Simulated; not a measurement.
# Sb_N-Si_Al in AlN (P6_3mc), charge +2, part 2 of 2

Aim: the structure, spin and electronic states of Sb_N-Si_Al in AlN (P6_3mc) with charge +2. The model is a cell of 72 host atoms with 1 N and 1 Al taken out and 1 Sb and 1 Si put in.

Plane-wave PAW DFT, r2SCAN; relaxation and single points of a defect supercell at fixed charge in a uniform background.

So far: The starting structure; Relaxation, r2SCAN.

## 3. Single point on the relaxed structure

Level of this step: plane-wave PAW DFT, r2SCAN; single point of a charged defect supercell on the structure relaxed with r2SCAN; PAW set soft_1.

The relaxed structure is kept and the sampling changed to a 2×2×2 shifted mesh. This run also reports how far each state near the gap is spread, and the spin density at the nuclei.

The sampling is now a 2×2×2 shifted mesh.

The input, qp2_M1.point/input.yaml:

```yaml
crystal:
  checkpoint: "../qp2_M1.relax.run"
  host: checkpoint
total_charge: 2
basis:
  ecutwfc: 500
  xc_grid: 2
hamiltonian:
  xc: r2scan
  pseudopotentials: { kind: paw, paw: { folder: soft_1 } }
kpoints:
  mp_grid: { grid: [2, 2, 2], shift: [0.5, 0.5, 0.5] }
magnetization:
  spin_polarized: true
  initial_magnetization: 1
  spin_locking: { lock_magnetization: hard }
scf:
  occupations: { method: fermi_dirac, width: 0.01 }
  max_iter: 80
output:
  forces: true
  eigenvalues: true
  charged_corrections:
    epsilon: [4.49, 4.49, 4.72]
    static_epsilon: [8.15, 8.15, 9.65]
    defect_position: [0.666667, 0.5, 0.47]
  eigenstates: { localisation: true }
  populations: true
  efg: {}
checkpoint:
  read: "../qp2_M1.relax.run"
  write: "../qp2_M1.point.run"
  compress: false
  write_wavefunctions: false
  write_every: 100000
```

Launch:

```console
$ dft run input.yaml --threads 4 --pin off --max-ram 7536MiB --backend cpu --events-out ev --progress --plain --runs-dir out
```

Numbers of over 12 decimals in the logs are rounded to 6 here.

The program printed:

```text
[...]
crystal.checkpoint: the structure is that of <dir>, a `relax` run, at its step 14: its result, under r2scan at a charge of 2 e; 72 atoms read, 0 with a starting moment; crystal.structure_sha256 for this input is
Sb: output.efg is read without spin–orbit coupling, which moves field gradients at and beside such atoms by some per cent and up to a factor of two; PAW files take it under magnetization.noncollinear and magnetization.spin_orbit
[...]
Crystal: 72 atoms, lattice volume = 748.907 Å³
Basis set: ecut = 500 eV, 18913 PW (Γ), exchange–correlation on 144×144×150 points (8 copies of the dense FFT grid, shifted against one another)
Bands: 221, of which v1, the nominal top of the filled ones, is band 149 counted from 1 (148 counted from 0)
Symmetry: 1 space group operations
[...]
k-points: 4 of 8 (time reversal used)
[...]
Stability of the state it starts from, as read at its close in the collinear treatment: not read, because the mixer in use, unlike msr1, does not test its closes by its own steps (another_mixer); its run was given moments
Starting moments: Σ|m| = 1 μB on 72 of 72 sites; this step starts from the density that it was given
[...]
SCF iter  12: F=-39646.881845 eV  HF=-39646.881845 eV  |F-HF|=1.96e-10  |Δ(HF+E_count)|=  9.39e-10  Δρ=3.32e-7 (↑2.97e-7 ↓3.32e-7)  dr2=2.06e-9  dr2_τ=1.88e-11  dr2_m=9.59e-11  M=1.000 μB ∫|m|=1.184 μB  ethr=3.11e-12  ⟨swp⟩=3.0  Hψ=3856  notcnv=0
SCF 1 converged in 12 iterations: F = -39646.881845 eV  dr2 = 2.06e-9
[...]
this state was not tested for a lower state beside it, because the mixer in use, unlike msr1, does not test its closes by its own steps (another_mixer; see scf.mixing.algorithm and scf.lower_state_search)
SCF converged after 12 iterations
Magnetization: 1.0000 μB (149.0000 up, 148.0000 down)
Absolute magnetization: 1.1886 μB (∫|ρ↑−ρ↓|, with the PAW one-centre terms)
[...]
Per-site moments (μB) at R_I (Å): [(-0.00028965, 0.776013), (-5.9383680415027297e-5, 0.776969), (-0.00142941, 0.757170), [... 69 left out ...]
Free energy (F): -39646.881845 eV
[...]
Internal energy: -39646.881845 eV  (E = F + TS)
E sigma→0 (E₀):  -39646.881845 eV
Fermi energy:    8.976142 (↑ 10.531335, ↓ 8.976142) eV
[...]
--- Forces (eV/Å), atoms counted from 1 ---
  atom   1  Al     0.01988642    -0.03200687    -0.02273750
  atom   2  Al    -0.03607054     0.01677841    -0.02325426
  [... 23 atoms left out ...]
  atom  26  Al    -0.04576220     0.03087965    -0.01524435
  [... 6 atoms left out ...]
  atom  33  Al     0.05381683     0.00355842     0.02912129
  atom  34  Al    -0.04044748     0.00223727    -0.04353975
  atom  35  Sb     0.03495938     0.05203411    -0.01855373
  [... 1 atom left out ...]
  atom  37  Al     0.02281561    -0.02798680    -0.01936162
  [... 20 atoms left out ...]
  atom  58  Si    -0.01810854     0.00460187    -0.04191246
  atom  59  N      0.01314100    -0.00342431     0.03651223
  atom  60  N     -0.03436240     0.01227661    -0.04379256
  [... 3 atoms left out ...]
  atom  64  N     -0.04247903     0.00499151    -0.02446656
  [... 2 atoms left out ...]
  atom  67  N      0.12485705    -0.06759107     0.09876206
  [... 5 atoms left out ...]
  max |Σ_I F_I| component: 2.68e-2 eV/Å
--- PAW observables at the nuclei: V_zz in 10²¹ V/m², potentials from the cell's mean, atoms counted from 1 ---
  [... 50 lines on atoms farther from the defect left out ...]
  atom  26  Al V_zz =    +2.101727   η = 0.1085   by run symmetry: allowed
            electrostatic potential = -1231.728626 V   contact ρ = 10109.173953 e/Å³   contact ρ_s (e/Å³): all electrons -0.100965, valence -0.096137
  [... 12 lines on atoms farther from the defect left out ...]
  atom  33  Al V_zz =    +4.177857   η = 0.2937   by run symmetry: allowed
[...]
atom  34  Al V_zz =    +4.347392   η = 0.2880   by run symmetry: allowed
[...]
atom  35  Sb V_zz =   +53.736322   η = 0.5896   by run symmetry: allowed
[...]
atom  37  Al V_zz =    -1.874522   η = 0.9897   by run symmetry: allowed
[...]
atom  58  Si V_zz =    +0.603862   η = 0.5649   by run symmetry: allowed
[...]
atom  59  N  V_zz =    +2.595924   η = 0.5815   by run symmetry: allowed
[...]
atom  60  N  V_zz =    +0.900013   η = 0.1907   by run symmetry: allowed
[...]
atom  64  N  V_zz =    +2.473867   η = 0.0509   by run symmetry: allowed
[...]
atom  67  N  V_zz =    +2.755573   η = 0.6401   by run symmetry: allowed
[...]
F Makov-Payne    = n/a  (the rows are of the electrons' constant alone; dft place-levels tells what screens the charge)
[...]
--- Band table (eV; the first three rows and the last of 8) ---
[...]
[... further k-points left out ...]
--- Löwdin populations: 72 sites ---
  site symbol       q [e]    m [muB]
     0     Al      1.8400    -0.0028
     1     Al      1.8312    -0.0007
  [... 23 atoms left out ...]
    25     Al      2.0573    -0.0103
  [... 6 atoms left out ...]
    32     Al      1.9871     0.0137
    33     Al      2.0213     0.0621
    34     Sb     14.8015     0.5070
  [... 1 atom left out ...]
    36     Al      1.8389    -0.0026
  [... 20 atoms left out ...]
    57     Si      2.8973    -0.0090
    58      N      5.9826     0.0096
    59      N      6.0502     0.0797
  [... 3 atoms left out ...]
    63      N      5.9791     0.0130
  [... 2 atoms left out ...]
    66      N      5.9849    -0.0003
  [... 5 atoms left out ...]
  spilling = 0.008355 (of n_electrons = 297.000000)
```

The job ended after 4.3 min (4 threads of Arm Neoverse V1, shared host; peak memory 4.7 GiB; 17 min of CPU time).

The column dr2 measures how far the density is from self-consistency, as an energy; F and HF (Harris–Foulkes) agree once it is small.

Under r2SCAN at a 2×2×2 shifted mesh the largest force component on this structure is 0.12 eV/Å, so it isn't at rest in these settings.

States next to the filling edge at the first k-point, on the run's own zero (eigenstates.tsv). The participation number counts the atoms that a state is spread over, of 72; bands count from 0.

```
spin  band  energy (eV)  occupation  participation  largest share on  share
down   142        6.793        1.00           40.2               N36   0.05
down   143        6.906        1.00           33.9               N44   0.06
down   144        6.983        1.00           35.1               N12   0.06
down   145        7.047        1.00           36.3               N51   0.06
down   146        7.960        1.00            8.6              Sb35   0.27
down   147        8.650        1.00            6.7              Sb35   0.34
down   148        9.213        0.00            6.3              Sb35   0.36
down   149       12.578        0.00           26.0              Si58   0.12
down   150       12.944        0.00           28.3              Al34   0.12
down   151       13.066        0.00           27.1              Al26   0.13
down   152       13.220        0.00           55.3              Si58   0.04
  up   143        6.893        1.00           33.9               N44   0.06
  up   144        6.969        1.00           34.7               N12   0.06
  up   145        7.034        1.00           35.1               N51   0.06
  up   146        7.830        1.00            8.8              Sb35   0.27
  up   147        8.293        1.00            7.4              Sb35   0.32
  up   148        8.507        1.00            7.0              Sb35   0.33
  up   149       12.566        0.00           26.1              Si58   0.12
  up   150       12.919        0.00           27.8              Al34   0.12
  up   151       13.053        0.00           29.6              Al26   0.12
  up   152       13.198        0.00           52.9              Si58   0.05
  up   153       13.365        0.00           63.9              Sb35   0.03
```

Under r2SCAN at the first k-point of a 2×2×2 shifted mesh, the highest filled state is spin down, spread over 7 of 72 atoms, and the lowest empty one, 0.56 eV above it, is spin down, spread over 6 of 72 atoms.

Löwdin populations of the atoms near the centre, and their excess over far atoms of the same element, which can also hold differences between inequivalent host sites (the log counts sites from 0):

```
atom  distance from the centre (Å)  electrons  excess
Sb35                          1.08     14.802       -
Si58                          1.24      2.897       -
 N59                          2.36      5.983  -0.076
 N67                          2.37      5.985  -0.073
 N64                          2.41      5.979  -0.079
Al26                          2.79      2.057   0.213
Al34                          2.81      2.021   0.177
Al37                          2.93      1.839  -0.006
```

The largest moments in the atoms' spheres: Sb35 0.15, N28 0.09, N60 0.06, N40 0.05, N43 0.02, N11 0.02 μB.

Contact couplings A = (2/3) μ0 ge μB gN μN ρs / (2S h), for each element's most abundant magnetic isotope:

```
atom  isotope  distance from the centre (Å)  contact spin density (e/Å³)  A (MHz)
Sb35    121Sb                          1.08                         2.29    365.5
Al34     27Al                          2.81                        0.232     40.0
Si58     29Si                          1.24                       -0.148     19.4
Al33     27Al                          3.14                       -0.111    -19.1
Al26     27Al                          2.79                       -0.101    -17.4
 N28      14N                          3.76                        0.354     16.9
Al30     27Al                          5.38                       0.0722     12.5
 N60      14N                          3.03                        0.259     12.4
 N40      14N                          3.30                        0.223     10.7
Al62     27Al                          4.87                       0.0573      9.9
```

From the caveats of place-levels on the r2SCAN run of this state at a 2×2×2 shifted mesh, each cut to its opening words:

- charge +2 (1 μB): it parts from the run at its places by a charge that spreads by about 1.9 Å along one vector (1.4 Å or more is wide), by its potential at epsilon [4.49, 4.49, [...]
- charge +2 (1 μB): the far atoms show a dipole or second moment of the defect's charge, for which the correction takes or leaves out 0.079 eV: further moments aren't read, and [...]
- charge +2 (1 μB): its displacements don't fall off away from the defect: farther atoms stand 0.033 Å off the host's places
- charge +2 (1 μB): flagged: stability check not made

## 4. Summary of results

- charge: +2
- total moment: 1.00 μB, locked in the input
- energy gained in the first finished relaxation of this state as set up: 16.07 eV, from the randomly displaced start
- largest displacement from the ideal sites: 0.82 Å
- atoms nearest to the centre: Sb 1.08, Si 1.24, N 2.36, N 2.37, N 2.41, Al 2.79, Al 2.81 Å
- correction by place-levels, image charge and alignment (r2SCAN): 1.82 eV
- highest filled state at the first k-point: spin down, spread over 7 of 72 atoms
- lowest empty state at the first k-point: 0.56 eV above it, spin down, spread over 6 of 72 atoms
- largest contact hyperfine coupling: 366 MHz (121Sb, Sb35)

What this shows: At charge +2 the cell relaxes by 16.07 eV from its start (a figure that depends in part on that start) in its first finished relaxation; after the last one (r2SCAN) atoms stand up to 0.82 Å from the ideal sites; at the first k-point the highest filled state is spread over 7 of 72 atoms and the lowest empty one lies 0.56 eV above it. place-levels (r2SCAN) holds charge +2 at 1 μB, and puts (+2/+1) at 0.84 eV above the valence top, with a gap of 4.88 eV. The energy fell by 16.072 eV from the randomly displaced start; against the sites as typed, Al33 ends farthest off, by 0.82 Å, once the mean shift is taken out. Against a neutral run at the same places, place-levels reads the difference in charge as wide (1.90 Å where it is widest against the cell, wide from 1.40 Å); the carrier so read can be that of either run. Keep in mind: r2SCAN makes the gap too small and tends to spread out bound carriers; spin–orbit coupling, which can matter with heavy atoms, is left out; force components of up to 0.12 eV/Å remain in a run at the final settings.

[Logs are printed without paths, hosts, clocks, repeated set-up lines and the standing remarks that a program may print on its own settings, such as how far it seeks lower states.]

[Hosts, paths, dates, database ids (printed as entryN), source tags and the programs' standing remarks are cut or masked in the printed files.]

[A defect's name tells the site on which it was built; relaxed atoms can leave that site.]

[For some hosts the program warned that the k-mesh of the response run may be too coarse for force constants and the static dielectric constant; such warnings are not shown here.]
